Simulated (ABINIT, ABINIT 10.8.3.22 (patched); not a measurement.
**MgO (Fm-3m): Bethe-Salpeter spectra with ABINIT**

Aim: follow the lowest exciton of MgO (Fm-3m) as the mesh is refined.

Method: PBE and many-body steps on it, plane waves, in ABINIT 10.8.3.22 (patched build).

## 1. The structure

Symmetry: Fm-3m, No. 225, cubic system. Conventional cell: a = 4.194 Å, b = 4.194 Å, c = 4.194 Å, α = 90.00°, β = 90.00°, γ = 90.00°. Nearest to Mg lie 6 O at 2.10 Å. Nearest to O lie 6 Mg at 2.10 Å. Farther neighbours and most contacts between anions are not listed.

The cell and positions are those that the Materials Project relaxed with its own functionals (PBE, PBE+U or r2SCAN), kept fixed.

## 2. Empty states on the mesh, 4×4×4 mesh, 28 bands

This step: ABINIT 10.8.3.22 (patched build); DFT, PBE, plane waves, norm-conserving pseudopotentials.

The sums over transitions need many empty states on a uniform mesh; this step solves for them.

Contents of run.abi:

```
acell 3*1.0 Angstrom
rprim 
  -0.000000000000 2.097001392700 2.097001392700
  2.097001392700 0.000000000000 2.097001392700
  2.097001392700 2.097001392700 0.000000000000
ntypat 2
znucl 12 8
natom 2
typat 1 2
xred 
  0.000000000000 0.000000000000 0.000000000000
  0.500000000000 0.500000000000 0.500000000000
pp_dirpath "pseudos"
pseudos "Mg.upf, O.upf"
ecut 38
ngkpt 4 4 4
nshiftk 1
shiftk 0 0 0
kptopt 1
chksymbreak 0
iscf -2
irdden 1
istwfk *1
nband 28
nbdbuf 4
tolwfr 1e-09
nstep 60
prtvol 0
indata_prefix "in"
outdata_prefix "out"
tmpdata_prefix "tmp"
```

Launch:

```bash
$ abinit run.abi > log
```

Numbers of over 12 decimals in the logs are rounded to 6 here.

Output:

```text
.Version 10.8.3.22 of ABINIT. v10.8.2 released Aug 2026.

 Symmetries : space group Fm -3 m (#225); Bravais cF (face-center cubic)
[... echo of the input left out ...]
== DATASET  1 ==================================================================
-   mpi_nproc: 1, omp_nthreads: -1 (-1 if OMP is not activated)

--- !DatasetInfo
iteration_state: {dtset: 1, }
dimensions: {natom: 2, nkpt: 8, mband: 28, nsppol: 1, nspinor: 1, nspden: 1, mpw: 1411, }
cutoff_energies: {ecut:  38.0, pawecutdg:  -1.0, }
[...]
0.35778    0.76721    0.76721    0.76721    0.90692    0.98181    0.98181    1.08114
   1.08114    1.08114    1.59906    1.59906    1.59906    1.62719    2.05588    2.05588
   2.05588    2.25290    2.25292    2.28687
 prteigrs : prtvol=0 or 1, do not print more k-points.

== END DATASET(S) ==============================================================
================================================================================

 -outvars: echo values of variables after computation  --------
            nband          28
             nkpt           8
          spgroup         225
 [... the other variables as echoed above ...]

 Calculation completed.
```

It took 5.5 s on 1 MPI rank of Intel Xeon Platinum 8259CL at 2.50GHz (Skylake/Cascade Lake), shared host; peak memory 0.06 GiB.

This step gave:

| Item | Value |
| --- | --- |
| gap | 4.895 eV |
| k of the valence top | 0, 0, 0 |
| k of the conduction bottom | 0, 0, 0 |
| least direct gap | 4.895 eV |
| k points computed | 8 |
| lowest point of the top converged band, above the valence top | 43.27 eV |

On this mesh the gap is 4.895 eV.

The density comes from a self-consistent run that is not shown.

## 3. Screening, 4×4×4 mesh, 24 bands, screening to 119.7 eV

The RPA dielectric matrix is built and inverted for each q.

This step: RPA screening on PBE, plane waves, norm-conserving pseudopotentials.

run.abi, as its differences from that of step 2:

```diff
@@ -20,10 +20,11 @@
 chksymbreak 0
-iscf -2
-irdden 1
 istwfk *1
-nband 28
-nbdbuf 4
-tolwfr 1e-09
-nstep 60
-prtvol 0
+occopt 1
+irdwfk 1
+optdriver 3
+nband 24
+ecuteps 4.4
+inclvkb 2
+awtr 1
+symchi 1
 indata_prefix "in"
```

Launch:

```bash
$ abinit run.abi > log
```

Output:

```text
.Version 10.8.3.22 of ABINIT. v10.8.2 released Aug 2026.

 Symmetries : space group Fm -3 m (#225); Bravais cF (face-center cubic)
[... echo of the input left out ...]
== DATASET  1 ==================================================================
-   mpi_nproc: 1, omp_nthreads: -1 (-1 if OMP is not activated)

--- !DatasetInfo
iteration_state: {dtset: 1, }
dimensions: {natom: 2, nkpt: 8, mband: 24, nsppol: 1, nspinor: 1, nspden: 1, mpw: 1411, }
cutoff_energies: {ecut:  38.0, pawecutdg:  -1.0, }
[...]
--------------------------------------------------------------------------------
[... chi0 elements left out ...]
 For q-point:  0.000010 0.000020 0.000030
  dielectric constant =   3.1750
  dielectric constant without local fields =   3.3722

  Average fulfillment of the sum rule on Im[epsilon] for q-point    1 :     23.76  [%]
[... wings left out ...]
  q-point number  2        q = ( 0.250000, 0.000000, 0.000000) [r.l.u.]
--------------------------------------------------------------------------------
[... chi0 elements left out ...]
  Average fulfillment of the sum rule on Im[epsilon] for q-point    2 :     43.59  [%]

 [... 6 further q-points ...]
```

It took 6.9 s on 1 MPI rank; peak memory 0.11 GiB.

This step gave:

```yaml
eps_infinity_with_local_fields_on_this_mesh_along_the_program_s_q_direction: 3.175
the_same_without_local_fields: 3.372
plasma_frequency: 34.59 eV
plane_waves_in_the_screening_matrix: 59
```

Local fields lower ε∞ by 6 %. On a Γ-centred mesh this coarse the value itself is usually too large, while a short band sum pulls it down.

## 4. Self-energy, 4×4×4 mesh, 24 bands, screening to 119.7 eV

The self-energy is evaluated for the states that the input lists, and the levels follow from it, in one-shot runs by the linearised quasiparticle equation.

This step: G0W0 on PBE, plane waves, norm-conserving pseudopotentials.

run.abi, as its differences from that of step 3:

```diff
@@ -23,8 +23,15 @@
 irdwfk 1
-optdriver 3
+optdriver 4
 nband 24
+gwcalctyp 0
+ecutsigx 38
+symsigma 1
+nkptgw 1
+kptgw 
+  0.0000000000 0.0000000000 0.0000000000
+bdgw 
+  6 12
 ecuteps 4.4
-inclvkb 2
-awtr 1
-symchi 1
+irdscr 1
+ppmodel 1
 indata_prefix "in"
```

Launch:

```bash
$ abinit run.abi > log
```

Output:

```text
.Version 10.8.3.22 of ABINIT. v10.8.2 released Aug 2026.

 Symmetries : space group Fm -3 m (#225); Bravais cF (face-center cubic)
[... echo of the input left out ...]
== DATASET  1 ==================================================================
-   mpi_nproc: 1, omp_nthreads: -1 (-1 if OMP is not activated)

--- !DatasetInfo
iteration_state: {dtset: 1, }
dimensions: {natom: 2, nkpt: 8, mband: 24, nsppol: 1, nspinor: 1, nspden: 1, mpw: 1411, }
cutoff_energies: {ecut:  38.0, pawecutdg:  -1.0, }
[...]
10  20.877  -9.636  -3.703  -3.936   0.870  -0.150  -7.899   1.738  22.615
       11  20.877  -9.636  -3.703  -3.936   0.870  -0.150  -7.899   1.738  22.615
       12  20.877  -9.636  -3.703  -3.936   0.870  -0.150  -7.899   1.738  22.615

== END DATASET(S) ==============================================================
================================================================================

 -outvars: echo values of variables after computation  --------
           etotal      0.0000000000E+00
            nband          24
             nkpt           8
          spgroup         225
 [... the other variables as echoed above ...]

 Calculation completed.
```

Run time: 2.8 s. Hardware: 1 MPI rank; peak memory 0.11 GiB.

Numbers from this step:

| Item | Value |
| --- | --- |
| G0W0 gap on the points computed | 7.042 eV |
| starting gap on the mesh | 4.895 eV |
| k of the valence top | 0, 0, 0 |
| k of the conduction bottom | 0, 0, 0 |
| least direct G0W0 gap on the computed points | 7.042 eV |

The gap on the mesh goes from 4.89 eV to 7.04 eV, a correction of +2.15 eV.

The gap opens by 2.147 eV; the next steps shift the empty bands rigidly by 2.147 eV.

## 5. Excitons

Light makes an electron and a hole together. The Bethe-Salpeter equation adds their screened attraction and their exchange, in a window of bands around the gap.

This step: Bethe-Salpeter equation on PBE with a scissors shift, plane waves, norm-conserving pseudopotentials.

run.abi, as its differences from that of step 4:

```diff
@@ -23,15 +23,17 @@
 irdwfk 1
-optdriver 4
-nband 24
-gwcalctyp 0
-ecutsigx 38
-symsigma 1
-nkptgw 1
-kptgw 
-  0.0000000000 0.0000000000 0.0000000000
-bdgw 
-  6 12
-ecuteps 4.4
+optdriver 99
+bs_calctype 1
+mbpt_sciss 2.147 eV
+bs_loband 6
+nband 10
+bs_exchange_term 1
+bs_coulomb_term 11
+bs_coupling 0
+bs_algorithm 1
+bs_freq_mesh 0 13 0.1 eV
+zcut 0.15 eV
+ecuteps 4
+ecutwfn 19
+inclvkb 2
 irdscr 1
-ppmodel 1
 indata_prefix "in"
```

Launch:

```bash
$ abinit run.abi > log
```

Output:

```text
.Version 10.8.3.22 of ABINIT. v10.8.2 released Aug 2026.

 Symmetries : space group Fm -3 m (#225); Bravais cF (face-center cubic)
[... echo of the input left out ...]
== DATASET  1 ==================================================================
-   mpi_nproc: 1, omp_nthreads: -1 (-1 if OMP is not activated)

--- !DatasetInfo
iteration_state: {dtset: 1, }
dimensions: {natom: 2, nkpt: 8, mband: 10, nsppol: 1, nspinor: 1, nspden: 1, mpw: 531, }
cutoff_energies: {ecut:  19.0, pawecutdg:  -1.0, }
electrons: {nelect:   1.60000000E+01, charge:   0.00000000E+00, occopt:   1.00000000E+00, tsmear:   1.00000000E-02, }

 Exciton: Calculation of dielectric properties by solving the Bethe-Salpeter equation
 in frequency domain and reciprocal space on a transitions basis set.
 Based on a program developed by L. Reining, V. Olevano, F. Sottile,
 S. Albrecht, and G. Onida. Incorporated in ABINIT by M. Giantomassi.

.Using double precision arithmetic ; gwpc =  8

[... cell and pseudopotentials left out ...]
--------------------------------------------------------------------------------

 ==== K-mesh for the wavefunctions ====
 Number of points in the irreducible wedge :     8
[... list of points left out ...]
 Together with 48 symmetry operations and time-reversal symmetry
 yields    64 points in the full Brillouin Zone.

 ==== Q-mesh for the screening function ====
 Number of points in the irreducible wedge :     8
[... list of points left out ...]
 Together with 48 symmetry operations and time-reversal symmetry
 yields    64 points in the full Brillouin Zone.

 vcoul_init : cutoff-mode = AUXILIARY_FUNCTION
 q-points for optical limit:   1
     1)      0.000010    0.000020    0.000030
 setmesh: FFT mesh size selected  =    15x   15x   15
          total number of points  =         3375

 ==== Fundamental parameters for the solution of the Bethe-Salpeter equation: ====
 Algorithm: Direct diagonalization.
 Dimension of the v, W matrices,  npweps  = 59
 Cutoff for the wavefunctions,    npwwfn  = 531
 Number of k-points in the IBZ,   nkibz   = 8
 Highest empty band included,     nband   = 10
 === Spin UP ===
 Number of resonant transitions          384
 Lowest occupied state                   6
 Highest occupied state                  8
 Lowest unoccupied state                 9
 Highest unoccupied state                10
 Minimum frequency [eV]           Emin    =   0.00
 Maximum frequency [eV]           Emax    =  13.00
 Frequency step [eV]              dE      =   0.10
 Lorentzian broadening [eV]       eta     =   0.15
 RPA L0 with KS energies and KS wavefunctions
 Scissors operator energy [eV] =          2.15
 Local fields effects (v term) included
 Excitonic effects (W term) included
 Full W_GG' included
 W is read from an external SCR file
 Resonant-only calculation (Hermitian case)

 Calculating epsilon_Macro(q-->0,w), along the following directions:
 q = (  0.728261  0.000000  0.000000) [r.l.u.]
 q = (  0.000000  0.728261  0.000000) [r.l.u.]
 q = (  0.000000  0.000000  0.728261) [r.l.u.]
 q = (  0.000000  0.630693  0.630693) [r.l.u.]
 q = (  0.630693  0.000000  0.630693) [r.l.u.]
 q = (  0.630693  0.630693  0.000000) [r.l.u.]
 Number of electrons calculated from density =   15.9471; Expected =   16.0000
 average of density, n =  0.128132
 r_s =    1.2305
 omega_plasma =   34.5291 [eV]

. Writing resonant excitonic Hamiltonian on file out_BSR; file size=   0.00 [Gb].
 Direct diagonalization of the resonant excitonic Hamiltonian, Matrix size= 384
. Using LAPACK sequential version.
 Excitonic eigenvalues in eV up to n=   32
   5.81491   5.81584   5.81626   8.17510   8.19047   8.19565   8.49103   8.49148
   8.49213   8.49433   8.49850   8.57823   8.58403   8.58459   8.60235   8.60247
   8.60908   8.60964   8.61059   9.58495   9.59152   9.59308   9.62730   9.63561
   9.63588   9.63787   9.63854   9.87320   9.87387   9.87447   9.88267   9.88378

 First excitonic eigenvalue=    5.81 [eV]
 Last  excitonic eigenvalue=   19.86 [eV]

 GW  direct gap       7.04  0.00 [eV]
 EXC direct gap       5.81  0.00 [eV]
 EXC binding energy   1.23  0.00 [eV]

 Excitonic eigenvalues up to the GW energy gap [eV]
  1 (  5.81  0.00)
  2 (  5.82  0.00)
  3 (  5.82  0.00)

 Macroscopic dielectric function:
 omega [eV] <KS_RPA_nlf>  <GW_RPA_nlf>  <BSE>
   0.0000   2.7536   0.0000   2.4134   0.0000   2.7683   0.0000
   0.1000   2.7538   0.0008   2.4135   0.0004   2.7685   0.0008
   0.2000   2.7546   0.0016   2.4138   0.0007   2.7693   0.0015
   0.3000   2.7559   0.0023   2.4144   0.0011   2.7705   0.0023
   0.4000   2.7577   0.0031   2.4153   0.0014   2.7723   0.0030
   0.5000   2.7601   0.0039   2.4163   0.0018   2.7746   0.0038
   0.6000   2.7630   0.0047   2.4177   0.0022   2.7773   0.0046
   0.7000   2.7664   0.0056   2.4192   0.0025   2.7806   0.0054
   0.8000   2.7703   0.0064   2.4210   0.0029   2.7845   0.0062
   0.9000   2.7749   0.0073   2.4231   0.0033   2.7888   0.0070

 Writing KS-RPA macroscopic dielectric function without local fields to file: out_RPA_NLF_MDF
 Writing GW-RPA macroscopic dielectric function without local fields to file: out_GW_NLF_MDF
 Writing EXC Macroscopic dielectric function to file: out_EXC_MDF

== END DATASET(S) ==============================================================
================================================================================

 -outvars: echo values of variables after computation  --------
           etotal      0.0000000000E+00
            nband          10
             nkpt           8
          spgroup         225
 [... the other variables as echoed above ...]

 Calculation completed.
```

Run time: 5.1 s. Hardware: 1 MPI rank; peak memory 0.07 GiB.

This step gave:

| Quantity | Value |
| --- | --- |
| direct gap of the transition levels | 7.042 eV |
| transitions in the window | 384 |
| first strong exciton (over a fiftieth of the strongest listed) | 5.815 eV |
| lowest state | 5.815 eV |
| binding of the lowest state below the direct gap | 1.227 eV |
| Coulomb term of one mesh cell | 1.219 eV |

The binding is 1.0 times the screened Coulomb term of one mesh cell (1.22 eV), so it is not shown settled.

The lowest state lies at 5.815 eV, 1.227 eV under the direct gap.

Lines within 3 meV are set at the lowest of them, and the highest group, which the list may cut short, is left out. Exciton lines, with heights relative to the strongest:

```csv
position (eV),lines merged,"oscillator strength, relative"
5.815,3,100
8.175,1,78
8.191,1,75
8.196,1,74
8.491,4,0.0
8.498,1,0.0
8.578,1,0.0
8.584,2,0.0
```

The ε₂ has structure finer than the step of the table below, so its rows give means over 0.5 eV, whole bins alone (the curve runs from 0 to 13 eV). Peaks (eV: height): BSE 5.80: 6.69, 8.20: 15.1, 9.60: 5.72, 11.10: 8.23; no electron-hole interaction 7.00: 3.52, 9.70: 8.62, 10.80: 5.27; Kohn-Sham, no shift 4.90: 3.79, 7.60: 8.69, 8.70: 5.33, 10.80: 12.3, 12.00: 3.95.

Mean over the three Cartesian directions of q; broadening 0.15 eV; transition window only. Limits: finite bands, cutoff and mesh; coarse k mesh; exciton not shown settled in the k mesh. ε₂ against photon energy; means over each step:

```csv
photon energy (eV),BSE,no electron-hole interaction,"Kohn-Sham, no shift"
0.5,0.00381,0.00180,0.00393
1.0,0.00784,0.00366,0.00815
1.5,0.0124,0.00564,0.0130
2.0,0.0178,0.00784,0.0192
2.5,0.0247,0.0104,0.0277
3.0,0.0341,0.0134,0.0412
3.5,0.0482,0.0172,0.0674
4.0,0.0726,0.0222,0.142
4.5,0.124,0.0292,0.736
5.0,0.291,0.0403,2.17
5.5,1.96,0.0608,0.343
6.0,3.30,0.112,0.197
6.5,0.510,0.379,0.271
7.0,0.402,2.29,0.792
7.5,0.918,0.572,5.23
8.0,7.32,0.207,1.81
8.5,4.53,0.233,2.98
9.0,1.06,0.516,3.41
9.5,3.52,3.80,0.925
10.0,1.66,3.28,2.22
10.5,0.983,1.93,6.23
11.0,4.98,4.23,7.32
11.5,5.50,1.25,2.70
12.0,3.06,1.33,2.98
12.5,1.48,4.90,1.11
```

## 6. Triplet (no exchange term)

run.abi, as its differences from that of step 5:

```diff
@@ -28,3 +28,3 @@
 nband 10
-bs_exchange_term 1
+bs_exchange_term 0
 bs_coulomb_term 11
@@ -32,3 +32,3 @@
 bs_algorithm 1
-bs_freq_mesh 0 13 0.1 eV
+bs_freq_mesh 0 11 0.1 eV
 zcut 0.15 eV
```

Launch:

```bash
$ abinit run.abi > log
```

Output:

```text
.Version 10.8.3.22 of ABINIT. v10.8.2 released Aug 2026.

 Symmetries : space group Fm -3 m (#225); Bravais cF (face-center cubic)
[... echo of the input left out ...]
== DATASET  1 ==================================================================
-   mpi_nproc: 1, omp_nthreads: -1 (-1 if OMP is not activated)

--- !DatasetInfo
iteration_state: {dtset: 1, }
dimensions: {natom: 2, nkpt: 8, mband: 10, nsppol: 1, nspinor: 1, nspden: 1, mpw: 531, }
cutoff_energies: {ecut:  19.0, pawecutdg:  -1.0, }
electrons: {nelect:   1.60000000E+01, charge:   0.00000000E+00, occopt:   1.00000000E+00, tsmear:   1.00000000E-02, }

 Exciton: Calculation of dielectric properties by solving the Bethe-Salpeter equation
 in frequency domain and reciprocal space on a transitions basis set.
 Based on a program developed by L. Reining, V. Olevano, F. Sottile,
 S. Albrecht, and G. Onida. Incorporated in ABINIT by M. Giantomassi.

.Using double precision arithmetic ; gwpc =  8

[... cell and pseudopotentials left out ...]
--------------------------------------------------------------------------------

 ==== K-mesh for the wavefunctions ====
 Number of points in the irreducible wedge :     8
[... list of points left out ...]
 Together with 48 symmetry operations and time-reversal symmetry
 yields    64 points in the full Brillouin Zone.

 ==== Q-mesh for the screening function ====
 Number of points in the irreducible wedge :     8
[... list of points left out ...]
 Together with 48 symmetry operations and time-reversal symmetry
 yields    64 points in the full Brillouin Zone.

 vcoul_init : cutoff-mode = AUXILIARY_FUNCTION
 q-points for optical limit:   1
     1)      0.000010    0.000020    0.000030
 setmesh: FFT mesh size selected  =    15x   15x   15
[...]
q = (  0.630693  0.630693  0.000000) [r.l.u.]
 Number of electrons calculated from density =   15.9471; Expected =   16.0000
 average of density, n =  0.128132
 r_s =    1.2305
 omega_plasma =   34.5291 [eV]

. Writing resonant excitonic Hamiltonian on file out_BSR; file size=   0.00 [Gb].
 Direct diagonalization of the resonant excitonic Hamiltonian, Matrix size= 384
. Using LAPACK sequential version.
 Excitonic eigenvalues in eV up to n=   32
   5.75890   5.76052   5.76104   8.02557   8.04601   8.05172   8.46976   8.47224
   8.49105   8.49359   8.49517   8.57569   8.58191   8.58251   8.59713   8.59749
   8.59935   8.60268   8.60326   9.54896   9.55647   9.55779   9.62285   9.63209
   9.63253   9.63690   9.63768   9.84003   9.84073   9.84182   9.85121   9.85282

 First excitonic eigenvalue=    5.76 [eV]
 Last  excitonic eigenvalue=   18.41 [eV]

 GW  direct gap       7.04  0.00 [eV]
 EXC direct gap       5.76  0.00 [eV]
 EXC binding energy   1.28  0.00 [eV]

 Excitonic eigenvalues up to the GW energy gap [eV]
  1 (  5.76  0.00)
  2 (  5.76  0.00)
  3 (  5.76  0.00)

 Macroscopic dielectric function:
 omega [eV] <KS_RPA_nlf>  <GW_RPA_nlf>  <BSE>
   0.0000   2.7536   0.0000   2.4134   0.0000   2.8134   0.0000
   0.1000   2.7538   0.0008   2.4135   0.0004   2.8137   0.0008
   0.2000   2.7546   0.0016   2.4138   0.0007   2.8145   0.0016
[...]
0.8000   2.7703   0.0064   2.4210   0.0029   2.8310   0.0067
   0.9000   2.7749   0.0073   2.4231   0.0033   2.8357   0.0076

 Writing KS-RPA macroscopic dielectric function without local fields to file: out_RPA_NLF_MDF
 Writing GW-RPA macroscopic dielectric function without local fields to file: out_GW_NLF_MDF
 Writing EXC Macroscopic dielectric function to file: out_EXC_MDF

== END DATASET(S) ==============================================================
================================================================================

 -outvars: echo values of variables after computation  --------
           etotal      0.0000000000E+00
            nband          10
             nkpt           8
          spgroup         225
 [... the other variables as echoed above ...]

 Calculation completed.
```

The job ended after 5.3 s (1 MPI rank; peak memory 0.07 GiB).

The lowest triplet lies at 5.759 eV; without spin-orbit coupling triplets are dark, so no spectrum is read.

(Part 1 of 3 ends here.)

[Paths, hosts, dates, memory and timing lines, banners, echoed tables and standing remarks are left out of the program output.]

[Logs are printed without paths, hosts, clocks, repeated set-up lines and the standing remarks that a program may print on its own settings, such as how far it seeks lower states.]

[Runs of the session that timed out or met a known fault of the program may be left out.]

[Hosts, paths, dates, database ids (printed as entryN), source tags and the programs' standing remarks are cut or masked in the printed files.]

[G0W0 gaps are taken among the corrected bands and points alone; a level outside them can change the order at an edge.]

[Where the unnamed code stands beside ABINIT at settings called matched, ABINIT's density can come from a denser mesh and the files from another edition; pairs whose starting gaps differed by over 0.03 eV were left out, so agreement reads better than it is.]
